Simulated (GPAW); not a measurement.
## CsGeBr3 (R3m): changed settings of a GW run in GPAW

Aim: change inputs of a GW run on CsGeBr3 (R3m) and see what moves.

Method: LDA and many-body steps on it, plane waves, in GPAW 26.7.0.

This is a report of a sequence of runs, with most program output left out.

## 1. The starting structure

The structure is trigonal, space group R3m (No. 160). Conventional cell: a = 7.939 Å, b = 7.939 Å, c = 10.005 Å, α = 90.00°, β = 90.00°, γ = 120.00°. Nearest to Cs lie 12 Br at 3.97 to 4.09 Å. Nearest to Ge lie 6 Br at 2.55 to 3.14 Å. Nearest to Br lie 2 Ge at 2.55 to 3.14 Å and 4 Cs at 3.97 to 4.09 Å. Farther neighbours and most contacts between anions are not listed.

Structure file:

```cif
data_structure
_symmetry_space_group_name_H-M 'R3m:H'
_symmetry_Int_Tables_number 160
_cell_length_a 7.9386
_cell_length_b 7.9386
_cell_length_c 10.0049
_cell_angle_alpha 90.000
_cell_angle_beta 90.000
_cell_angle_gamma 120.000
_cell_volume 546.04
loop_
_atom_site_label
_atom_site_type_symbol
_atom_site_symmetry_multiplicity
_atom_site_Wyckoff_symbol
_atom_site_fract_x
_atom_site_fract_y
_atom_site_fract_z
_atom_site_occupancy
Cs1 Cs 3 a 0.33333 0.66667 0.66797 1
Ge1 Ge 3 a 0.33333 0.66667 0.14375 1
Br1 Br 9 b 0.01546 0.50773 0.01320 1
```

The cell and positions are those that the Materials Project relaxed with its own functionals (PBE, PBE+U or r2SCAN), kept fixed. Spin-orbit coupling is left out unless a step names it.

## 2. Base

This step: GPAW 26.7.0; G0W0 on LDA, plane waves, PAW.

Now the one-shot GW correction: screening in the RPA, then the self-energy of the levels asked for.

run.py reads:

```python
import json
import numpy as np
from gpaw.mpi import world
from gpaw.response.g0w0 import G0W0

gw = G0W0('full.gpw',
    filename='gw',
    kpts=[0, 3],
    bands=(15, 19),
    ecut=39,
    nbands=100,
    integrate_gamma='WS',
    ppa=True)
gw.calculate()
res = {mode: {k: v for k, v in r.items() if k != 'sigma_eskwn'}
       for mode, r in gw.all_results.items()}

if world.rank == 0:
    with open('result.json', 'w') as f:
        json.dump(res, f, default=lambda x: x.tolist())
```

The run is started by

```bash
> mpirun -n 4 gpaw python run.py
```

Elapsed: 8 s, on 4 MPI ranks of Arm Neoverse V2, shared host; peak memory 1.2 GiB.

This step gave:

* G0W0 gap on the points computed: 2.042 eV
* least direct G0W0 gap on the computed points: 2.042 eV
* Z at the valence top: 0.7973
* Z at the conduction bottom: 0.8065
* starting gap on the mesh: 1.102 eV
* k of the valence top: 0.5, 0.5, 0.5
* k of the conduction bottom: 0.5, 0.5, 0.5

The gap on the mesh goes from 1.10 eV to 2.04 eV, a correction of +0.94 eV.

## 3. Fit frequency of the plasmon pole

run.py, as its differences from that of step 2:

```diff
@@ -9,6 +9,7 @@
     bands=(15, 19),
-    ecut=39,
-    nbands=100,
+    ecut=52,
+    nbands=154,
     integrate_gamma='WS',
-    ppa=True)
+    ppa=True,
+    E0=50.0)
 gw.calculate()
```

The run is started by

```bash
> mpirun -n 4 gpaw python run.py
```

Run time: 12 s. Hardware: 4 MPI ranks; peak memory 1.4 GiB; 47 s of CPU time.

This step gave:

```yaml
g0w0_gap_on_the_points_computed: 2.085 eV
least_direct_g0w0_gap_on_the_computed_points: 2.085 eV
z_at_the_valence_top: 0.8007
z_at_the_conduction_bottom: 0.8116
starting_gap_on_the_mesh: 1.102 eV
k_of_the_valence_top: 0.5, 0.5, 0.5
k_of_the_conduction_bottom: 0.5, 0.5, 0.5
```

Against G0W0 in GPAW (2×2×2 mesh, 100 bands, screening to 39 eV, Godby-Needs plasmon pole), the gap moves by +0.043 eV.

## 4. Point outside the list

run.py, as its differences from that of step 3:

```diff
@@ -7,3 +7,3 @@
     filename='gw',
-    kpts=[0, 3],
+    kpts=[9],
     bands=(15, 19),
@@ -12,4 +12,3 @@
     integrate_gamma='WS',
-    ppa=True,
-    E0=50.0)
+    ppa=True)
 gw.calculate()
```

The run is started by

```bash
> mpirun -n 4 gpaw python run.py
```

Elapsed: 12 s, on 4 MPI ranks; peak memory 0.59 GiB.

The run stopped with an error after 12 s.

The program's words: IndexError: index 9 is out of bounds for axis 0 with size 4

The fault put into this input: point outside the list.

## 5. The runs together

Times are wall times on 4 MPI ranks of Arm Neoverse V2, shared host, good to a factor of about two.

| run | mesh | bands | screening cutoff (eV) | DFT gap (eV) | gap on the mesh (eV) | direct (eV) | time |
| --- | --- | --- | --- | --- | --- | --- | --- |
| base | 2×2×2 | 100 | 39 | 1.102 | 2.042 | 2.042 | 8 s |
| fit frequency of the plasmon pole | 2×2×2 | 154 | 52 | 1.102 | 2.085 | 2.085 | 12 s |

## 6. Results

```json
{
 "base": "2.042 eV",
 "fit frequency of the plasmon pole": "2.085 eV",
 "known limits": "not at the basis limit; no spin-orbit coupling; coarse k mesh"
}
```

Fit frequency of the plasmon pole: +0.043 eV against base (keys changed: ecut_chi, nbands and E0; the shift is their joint effect). Bands and cutoff are finite, so the gap is not at the basis limit. The miss can reach some tenths of an eV and take either sign; the mesh is an error of its own. These stock PAW sets were not made for GW; the filled d or f shell of Br and Ge lies in the frozen core, which bears on start and correction. In the G0W0 runs levels were corrected at 2 k points alone, so a gap called «on the mesh» is the least over those, and an edge elsewhere would be missed. The 2×2×2 mesh is coarse for this cell, which bears on the long-range parts of exchange and screening. The many-body steps are scalar-relativistic: spin-orbit coupling is not in them.

[Paths, hosts, dates, memory and timing lines, banners, echoed tables and standing remarks are left out of the program output.]

[Logs are printed without paths, hosts, clocks, repeated set-up lines and the standing remarks that a program may print on its own settings, such as how far it seeks lower states.]

[Runs of the session that timed out or met a known fault of the program may be left out.]

[Hosts, paths, dates, database ids (printed as entryN), source tags and the programs' standing remarks are cut or masked in the printed files.]
